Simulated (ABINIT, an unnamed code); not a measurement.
# Cs (Im-3m): electron-phonon coupling, part 2 of 6

How strong is the electron-phonon coupling in Cs (Im-3m)?

ABINIT 10.8.3; DFT PBE, scalar-relativistic, plane waves, PseudoDojo norm-conserving pseudopotentials.

So far. Step 3 (Relaxing the cell and atoms): The volume changes by +4.8 % in this run and stands +4.8 % from the first cell. The relaxed cell has a = 6.163 Å (conventional setting).

**5. Linear response at Γ**

At q = 0 one unit cell holds all displacements. The response is solved for single atoms along the cell's directions, and symmetry skips those that follow from others. The crystal is treated as a metal, which screens a static field, so no field response is asked.

Input file dfpt_gamma.abi:

```

# common to the responses
getwfk_filepath "gso_WFK"
kptopt 2
nqpt 1
qpt 0.0 0.0 0.0
asr 0
chneut 0

# displacements
rfphon 1
rfatpol 1 1
rfdir 1 1 1
tolvrs 1.0d-10
prtwf 0
prtpot 1

# basis, mesh and filling
ecut 19.0
ngkpt 6 6 6
nshiftk 1
shiftk 0.0 0.0 0.0
istwfk *1
occopt 7
tsmear 0.01
nband 10
nstep 100
diemac 1000000.0
prtebands 0
prtgsr 0

# cell and atoms
acell 10.08644598 10.08644598 10.08644598
rprim 
    -0.5773502692 0.5773502692 0.5773502692
    0.5773502692 -0.5773502692 0.5773502692
    0.5773502692 0.5773502692 -0.5773502692
ntypat 1
znucl 55
natom 1
typat 1
xred 
    0.0 0.0 0.0
pp_dirpath "./pseudo"
pseudos "Cs.upf"
```

The run is started by

```bash
> OMP_NUM_THREADS=1 mpirun -n 4 abinit dfpt_gamma.abi > dfpt_gamma.log
```

Numbers of over 12 decimals in the logs are rounded to 6 here.

dfpt_gamma.abo, the main output file:

```text
[banners, grids, parts of the stress and lines that vanish by symmetry left out]
- input  file    -> dfpt_gamma.abi
- output file    -> dfpt_gamma.abo
- root for input  files -> dfpt_gammai
- root for output files -> dfpt_gammao

 Symmetries : space group Im -3 m (#229); Bravais cI (body-center cubic)
================================================================================
 Values of the parameters that define the memory need of the present run (RF).
     intxc =       0      iscf =       7    lmnmax =       8     lnmax =       8
     mgfft =      40  mpssoang =       4    mqgrid =    3001     natom =       1
  nloc_mem =       1    nspden =       1   nspinor =       1    nsppol =       1
      nsym =      48    n1xccc =    2501    ntypat =       1    occopt =       7
   xclevel =       2
-    mband =          10        mffmem =           1         mkmem =          28
-   mkqmem =          28        mk1mem =          28           mpw =        3160
      nfft =       64000          nkpt =         112
- my_mband =          10
================================================================================
================================================================================

--------------------------------------------------------------------------------
------------- Echo of variables that govern the present computation ------------
--------------------------------------------------------------------------------
-
- outvars: echo of selected default values
-   iomode0 =  0 , fftalg0 =312 , wfoptalg0 =  0
-
- outvars: echo of global parameters not present in the input file
-  max_nthreads =    1
-
 -outvars: echo values of preprocessed input variables --------
            acell      1.0086445980E+01  1.0086445980E+01  1.0086445980E+01 Bohr
              amu      1.32905430E+02
              asr           0
           chneut           0
             ecut      1.90000000E+01 Hartree
-          fftalg         312
           istwfk        1    0    0    1    0    0    0    0    0    0
                         0    0    0    0    0    0    1    0    0    1
                         0    0    0    0    0    0    0    0    0    0
                         0    0    0    0    0    0    0    0    0    0
                         0    0    0    0    0    0    0    0    0    0
                       outvar_i_n : Printing only first  50 k-points.
              ixc     -101130
              kpt      0.00000000E+00  0.00000000E+00  0.00000000E+00
                       1.66666667E-01  0.00000000E+00  0.00000000E+00
                       3.33333333E-01  0.00000000E+00  0.00000000E+00
                       5.00000000E-01  0.00000000E+00  0.00000000E+00
                       [...]
                       outvar_i_n : Printing only first  50 k-points.
           kptopt           2
         kptrlatt        6    0    0      0    6    0      0    0    6
          kptrlen      6.05186759E+01
P           mkmem          28
P          mkqmem          28
P          mk1mem          28
            natom           1
            nband          10
           nbdbuf           2
            ngfft          40      40      40
             nkpt         112
             nqpt           1
            nstep         100
             nsym          48
           ntypat           1
              occ      2.000000  2.000000  2.000000  2.000000  1.000000  0.000000
                       0.000000  0.000000  0.000000  0.000000
                       2.000000  2.000000  2.000000  2.000000  1.000000  0.000000
                       0.000000  0.000000  0.000000  0.000000
                       [...]
                       prtocc : prtvol=0, do not print more k-points.
           occopt           7
        optdriver           1
        prtebands           0
           prtgsr           0
           prtpot           1
            prtwf           0
           rfphon           1
            rprim     -5.7735026920E-01  5.7735026920E-01  5.7735026920E-01
                       5.7735026920E-01 -5.7735026920E-01  5.7735026920E-01
                       5.7735026920E-01  5.7735026920E-01 -5.7735026920E-01
          spgroup         229
           symrel      1  0  0   0  1  0   0  0  1      -1  0  0   0 -1  0   0  0 -1
                      -1 -1 -1   0  0  1   0  1  0       1  1  1   0  0 -1   0 -1  0
                       0  1  0   1  0  0  -1 -1 -1       0 -1  0  -1  0  0   1  1  1
                       0  0  1  -1 -1 -1   1  0  0       0  0 -1   1  1  1  -1  0  0
                       [...]
           tolvrs      1.00000000E-10
            typat      1
              wtk        0.00463    0.00926    0.00926    0.00463    0.00926    0.00926
                         0.00926    0.00926    0.00926    0.00926    0.00926    0.00926
                         0.00926    0.00926    0.00926    0.00926    0.00463    0.00926
                         0.00926    0.00463    0.00926    0.00926    0.00926    0.00926
                       [...]
                       outvars : Printing only first  50 k-points.
            znucl       55.00000

================================================================================

 chkinp: Checking input parameters for consistency.

================================================================================
== DATASET  1 ==================================================================
-   mpi_nproc: 4, omp_nthreads: 1 (-1 if OMP is not activated)

--- !DatasetInfo
iteration_state: {dtset: 1, }
dimensions: {natom: 1, nkpt: 112, mband: 10, nsppol: 1, nspinor: 1, nspden: 1, mpw: 3160, }
cutoff_energies: {ecut:  19.0, pawecutdg:  -1.0, }
electrons: {nelect:   9.00000000E+00, charge:   0.00000000E+00, occopt:   7.00000000E+00, tsmear:   1.00000000E-02, }
meta: {optdriver: 1, rfphon: 1, }
...

 mkfilename: getwfk from: gso_WFK

 Real(R)+Recip(G) space primitive vectors, cartesian coordinates (Bohr,Bohr^-1):
 R(1)= -5.8234123  5.8234123  5.8234123  G(1)=  0.0000000  0.0858603  0.0858603
 R(2)=  5.8234123 -5.8234123  5.8234123  G(2)=  0.0858603  0.0000000  0.0858603
 R(3)=  5.8234123  5.8234123 -5.8234123  G(3)=  0.0858603  0.0858603  0.0000000
 Unit cell volume ucvol=  7.8993728E+02 bohr^3
 Angles (23,13,12)=  1.09471221E+02  1.09471221E+02  1.09471221E+02 degrees
 setup1 : take into account q-point for computing boxcut.

 getcut: wavevector=  0.0000  0.0000  0.0000  ngfft=  40  40  40
         ecut(hartree)=     19.000   => boxcut(ratio)=   2.02233

--- Pseudopotential description ------------------------------------------------
- pspini: atom type   1  psp file is ./pseudo/Cs.upf

   2.05349721E+02                                ecore*ucvol(ha*bohr**3)
--------------------------------------------------------------------------------

 ==>  initialize data related to q vector <==

 The list of irreducible perturbations for this q vector is:
    1)    idir= 1    ipert=   1

================================================================================

 The perturbation idir=   2  ipert=   1 is
 symmetric of a previously calculated perturbation.
 So, its SCF calculation is not needed.

 The perturbation idir=   3  ipert=   1 is
 symmetric of a previously calculated perturbation.
 So, its SCF calculation is not needed.

--------------------------------------------------------------------------------
 Perturbation wavevector (in red.coord.)   0.000000  0.000000  0.000000
 Perturbation : displacement of atom   1   along direction   1
 Found     6 symmetries that leave the perturbation invariant.
 symkpt : the number of k-points, thanks to the symmetries,
 is reduced to    32 .

--------------------------------------------------------------------------------

--------------------------------------------------------------------------------

 dfpt_looppert : total number of electrons, from k and k+q
  fully or partially occupied states are    9.000000E+00 and    9.000000E+00.
 Initialisation of the first-order wave-functions :
  ireadwf=   0

--- !BeginCycle
iteration_state: {dtset: 1, }
solver: {iscf: 7, nstep: 100, nline: 4, wfoptalg: 0, }
tolerances: {tolvrs: 1.00E-10, }
...

     iter   2DEtotal(Ha)        deltaE(Ha) residm    vres2
-ETOT  1  0.571465     -9.856E+02 4.585E+00 3.247E+01
 ETOT  2  3.12585337228199E-03 -5.683E-01 5.228E-02 1.136E+01
 ETOT  3 -1.85336843543382E-05 -3.144E-03 3.819E-04 1.364E+00
 ETOT  4 -2.64336124203624E-04 -2.458E-04 4.743E-05 3.061E-01
 ETOT  5 -3.03793036394495E-04 -3.946E-05 7.612E-06 2.778E-02
 ETOT  6 -3.09253182606994E-04 -5.460E-06 4.364E-07 4.684E-04
 ETOT  7 -3.09350403043140E-04 -9.722E-08 7.176E-09 2.524E-05
 ETOT  8 -3.09353499645226E-04 -3.097E-09 1.878E-10 1.111E-06
 ETOT  9 -3.09353844798466E-04 -3.452E-10 8.379E-12 1.856E-08
 ETOT 10 -3.09353820696856E-04  2.410E-11 4.515E-13 3.415E-10
 ETOT 11 -3.09353837749882E-04 -1.694E-11 1.668E-14 5.398E-12

 At SCF step   11       vres2   =  5.40E-12 < tolvrs=  1.00E-10 =>converged.
================================================================================

 ----iterations are completed or convergence reached----

 Mean square residual over all n,k,spin=   15.757E-16; max=  16.677E-15

 Thirteen components of 2nd-order total energy (hartree) are
 1,2,3: 0th-order hamiltonian combined with 1st-order wavefunctions
     kin0=   6.73113702E+02 eigvalue=   1.29242344E+02  local=  -5.53144566E+02
 4,5,6: 1st-order hamiltonian combined with 1st and 0th-order wfs
 loc psp =  -7.97064294E+02  Hartree=   2.90560912E+02     xc=  -9.00653180E+01
 note that "loc psp" includes a xc core correction that could be resolved
 7,8,9: eventually, occupation + non-local contributions
    edocc=   8.88477291E+01     enl0=   4.47611842E+02   enl1=  -1.17526900E+03
 1-9 gives the relaxation energy (to be shifted if some occ is /=2.0)
   erelax=  -9.86166646E+02
 10,11,12 Non-relaxation  contributions : frozen-wavefunctions and Ewald
 fr.local=   3.97646159E+02 fr.nonlo=   5.87634451E+02  Ewald=   0.00000000E+00
 13,14 Frozen wf xc core corrections (1) and (2)
 frxc 1  =  -1.18522820E+02  frxc 2 =   1.19408548E+02
 Resulting in :
 2DEtotal=   -0.3093538377E-03 Ha. Also 2DEtotal=   -0.841794676569E-02 eV
    (2DErelax=   -9.8616664605E+02 Ha. 2DEnonrelax=    9.8616633670E+02 Ha)
    (  non-var. 2DEtotal :   -3.0944514579E-04 Ha)

================================================================================

 ---- first-order wavefunction calculations are completed ----

 ==> Compute Derivative Database <==

  2nd-order matrix (non-cartesian coordinates, masses not included,
   asr not included )
     j1       j2             matrix element
  dir pert dir pert     real part     imaginary part

   1    1   1    1        -0.0003094449         0.0000000000
   1    1   2    1         0.0001031483         0.0000000000
   1    1   3    1         0.0001031483         0.0000000000
   1    1   2    3         0.0000000000         0.0000000000
   1    1   3    3         0.0000000000         0.0000000000

   2    1   1    1         0.0001031483         0.0000000000
   2    1   2    1        -0.0003094449         0.0000000000
   2    1   3    1         0.0001031483         0.0000000000
   2    1   1    3         0.0000000000         0.0000000000
   2    1   3    3         0.0000000000         0.0000000000

   3    1   1    1         0.0001031483         0.0000000000
   3    1   2    1         0.0001031483         0.0000000000
   3    1   3    1        -0.0003094449         0.0000000000
   3    1   1    3         0.0000000000         0.0000000000
   3    1   2    3         0.0000000000         0.0000000000

   1    3   2    1         0.0000000000         0.0000000000
   1    3   3    1         0.0000000000         0.0000000000

   2    3   1    1         0.0000000000         0.0000000000
   2    3   3    1         0.0000000000         0.0000000000

   3    3   1    1         0.0000000000         0.0000000000
   3    3   2    1         0.0000000000         0.0000000000

  Dynamical matrix, in cartesian coordinates,
   if specified in the inputs, asr has been imposed
     j1       j2             matrix element
  dir pert dir pert     real part    imaginary part

   1    1   1    1        -0.0000030416         0.0000000000
   1    1   2    1        -0.0000000000         0.0000000000
   1    1   3    1        -0.0000000000         0.0000000000

   2    1   1    1        -0.0000000000         0.0000000000
   2    1   2    1        -0.0000030416         0.0000000000
   2    1   3    1        -0.0000000000         0.0000000000

   3    1   1    1        -0.0000000000         0.0000000000
   3    1   2    1        -0.0000000000         0.0000000000
   3    1   3    1        -0.0000030416         0.0000000000

  Phonon wavevector (reduced coordinates) :  0.00000  0.00000  0.00000
 Phonon energies in Hartree :
  -3.543252E-06 -3.543252E-06 -3.543252E-06
 Phonon frequencies in cm-1    :
- -7.776540E-01 -7.776540E-01 -7.776539E-01

== END DATASET(S) ==============================================================
================================================================================

 -outvars: echo values of variables after computation
            acell      1.0086445980E+01  1.0086445980E+01  1.0086445980E+01 Bohr
           etotal     -3.0935383775E-04
            fcart      0.0000000000E+00  0.0000000000E+00  0.0000000000E+00
           strten      0.0000000000E+00  0.0000000000E+00  0.0000000000E+00
================================================================================
```

With one atom there are acoustic modes alone, which should vanish; they come out at 0.78 cm⁻¹ in size, the error that the sum rule removes later.

**6. Linear response on the mesh**

Linear response treats each wavevector of the 6×6×6 mesh in the unit cell; the first-order potentials are kept for the electron-phonon matrix elements.

Input file dfpt_q.abi:

```
ndtset 15

# wavevectors
qpt1 0.1666666667 0.0 0.0
qpt2 0.3333333333 0.0 0.0
qpt3 0.5 0.0 0.0
qpt4 0.1666666667 0.1666666667 0.0
qpt5 0.3333333333 0.1666666667 0.0
qpt6 0.3333333333 0.3333333333 0.0
qpt7 0.1666666667 0.1666666667 0.1666666667
qpt8 0.3333333333 0.1666666667 0.1666666667
qpt9 -0.1666666667 0.1666666667 0.1666666667
qpt10 -0.3333333333 0.3333333333 0.1666666667
qpt11 0.5 0.5 0.1666666667
qpt12 -0.3333333333 0.5 0.1666666667
qpt13 -0.3333333333 0.3333333333 0.3333333333
qpt14 0.5 0.5 0.3333333333
qpt15 0.5 0.5 0.5

# displacements
getwfk_filepath "gso_WFK"
getwfq_filepath "gso_WFK"
kptopt 3
nqpt 1
rfphon 1
rfatpol 1 1
rfdir 1 1 1
tolvrs 1.0d-10
prtwf 0
prtpot 1

# basis, mesh and filling
ecut 19.0
ngkpt 6 6 6
nshiftk 1
shiftk 0.0 0.0 0.0
istwfk *1
occopt 7
tsmear 0.01
nband 10
nstep 100
diemac 1000000.0
prtebands 0
prtgsr 0

# cell and atoms
acell 10.08644598 10.08644598 10.08644598
rprim 
    -0.5773502692 0.5773502692 0.5773502692
    0.5773502692 -0.5773502692 0.5773502692
    0.5773502692 0.5773502692 -0.5773502692
ntypat 1
znucl 55
natom 1
typat 1
xred 
    0.0 0.0 0.0
pp_dirpath "./pseudo"
pseudos "Cs.upf"
```

The run is started by

```bash
> OMP_NUM_THREADS=1 mpirun -n 4 abinit dfpt_q.abi > dfpt_q.log
```

dfpt_q.abo, the main output file:

```text
[banners, grids, parts of the stress and lines that vanish by symmetry left out]
- input  file    -> dfpt_q.abi
- output file    -> dfpt_q.abo
- root for input  files -> dfpt_qi
[...]
DATASET    1 : space group Im -3 m (#229); Bravais cI (body-center cubic)
[...]
nfft =       64000          nkpt =         216
[...]
DATASET    2 : space group Im -3 m (#229); Bravais cI (body-center cubic)
[...]
nfft =       64000          nkpt =         216
[...]
DATASET    3 : space group Im -3 m (#229); Bravais cI (body-center cubic)
[...]
nfft =       64000          nkpt =         216
[...]
DATASET    4 : space group Im -3 m (#229); Bravais cI (body-center cubic)
[...]
nfft =       64000          nkpt =         216
[...]
DATASET   14 : space group Im -3 m (#229); Bravais cI (body-center cubic)
[...]
nfft =       64000          nkpt =         216
[...]
DATASET   15 : space group Im -3 m (#229); Bravais cI (body-center cubic)
[...]
nfft =       64000          nkpt =         216
[...]
== DATASET  1 ==================================================================
[...]
cutoff_energies: {ecut:  19.0, pawecutdg:  -1.0, }
[...]
Perturbation : displacement of atom   1   along direction   1
[...]
-ETOT  1   2.137002     -1.070E+03 4.589E+00 9.295E+04
 ETOT  2  0.407510     -1.729E+00 4.527E-02 1.820E+04
 ETOT  3  0.167333     -2.402E-01 4.649E-04 3.329E+03
 ETOT  4  0.115486     -5.185E-02 2.790E-05 1.123E+02
 ETOT  5  0.113527     -1.959E-03 6.937E-06 1.901E+00
[...]
At SCF step   16       vres2   =  8.21E-11 < tolvrs=  1.00E-10 =>converged.
[...]
Perturbation : displacement of atom   1   along direction   2
[...]
-ETOT  1  0.594734     -9.872E+02 4.586E+00 3.144E+01
[...]
At SCF step   13       vres2   =  9.13E-11 < tolvrs=  1.00E-10 =>converged.
[...]
Phonon wavevector (reduced coordinates) :  0.16667  0.00000  0.00000
 Phonon energies in Hartree :
[...]
Phonon frequencies in cm-1    :
-  3.347469E+00  1.069812E+01  1.658999E+01
[...]
== DATASET  2 ==================================================================
[...]
cutoff_energies: {ecut:  19.0, pawecutdg:  -1.0, }
[...]
- 55.00000   9.00000  171031                  znucl, zion, pspdat
[...]
Perturbation : displacement of atom   1   along direction   1
[...]
-ETOT  1   1.143991     -1.029E+03 4.591E+00 2.144E+01
[...]
ETOT 11  0.544642     -6.366E-12 6.441E-14 1.502E-10
 ETOT 12  0.544642      1.683E-11 2.822E-15 1.236E-11
 At SCF step   12       vres2   =  1.24E-11 < tolvrs=  1.00E-10 =>converged.
[...]
Phonon wavevector (reduced coordinates) :  0.50000  0.50000  0.50000
 Phonon energies in Hartree :
[...]
Phonon frequencies in cm-1    :
-  3.262498E+01  3.262498E+01  3.262498E+01
[...]
fcart2     0.0000000000E+00  0.0000000000E+00  0.0000000000E+00
            fcart3     0.0000000000E+00  0.0000000000E+00  0.000000
================================================================================
```

This step gave:

```yaml
lowest_mode_on_the_q_mesh_acoustic_ones_at_the_zone_centre_apart: 3.35 cm⁻¹
```

Frequencies (cm⁻¹) before the sum rule at the irreducible wavevectors but Γ, which is solved apart; negative means imaginary. Frequencies by wavevector:

```csv
q (fractions),star,mode 1,mode 2,mode 3
0.1667 0 0,12,3.35,10.7,16.59
0.3333 0 0,12,5.88,18.68,29.84
0.5 0 0,6,6.75,21.62,34.95
0.1667 0.1667 0,24,9.89,16.46,26.24
0.3333 0.1667 0,48,11.91,23.22,32.79
0.3333 0.3333 0,8,14.42,30.02,30.02
0.1667 0.1667 0.1667,8,18.34,18.34,31.12
0.3333 0.1667 0.1667,12,19.18,24.96,30.88
-0.1667 0.1667 0.1667,6,15.41,15.41,17.65
-0.3333 0.3333 0.1667,24,16.24,22.07,29.19
0.5 0.5 0.1667,12,16.25,24.78,34.17
-0.3333 0.5 0.1667,24,19.15,28.48,32.19
-0.3333 0.3333 0.3333,6,27.68,27.68,28.43
0.5 0.5 0.3333,12,27.67,30.17,33.01
0.5 0.5 0.5,1,32.62,32.62,32.62
```

(Continued in part 3 of 6.)

[Host names and launcher messages were left out of these logs when they were recorded.]

[Logs are printed without paths, hosts, clocks, repeated set-up lines and the standing remarks that a program may print on its own settings, such as how far it seeks lower states.]

[Hosts, paths, dates, database ids (printed as entryN), source tags and the programs' standing remarks are cut or masked in the printed files.]
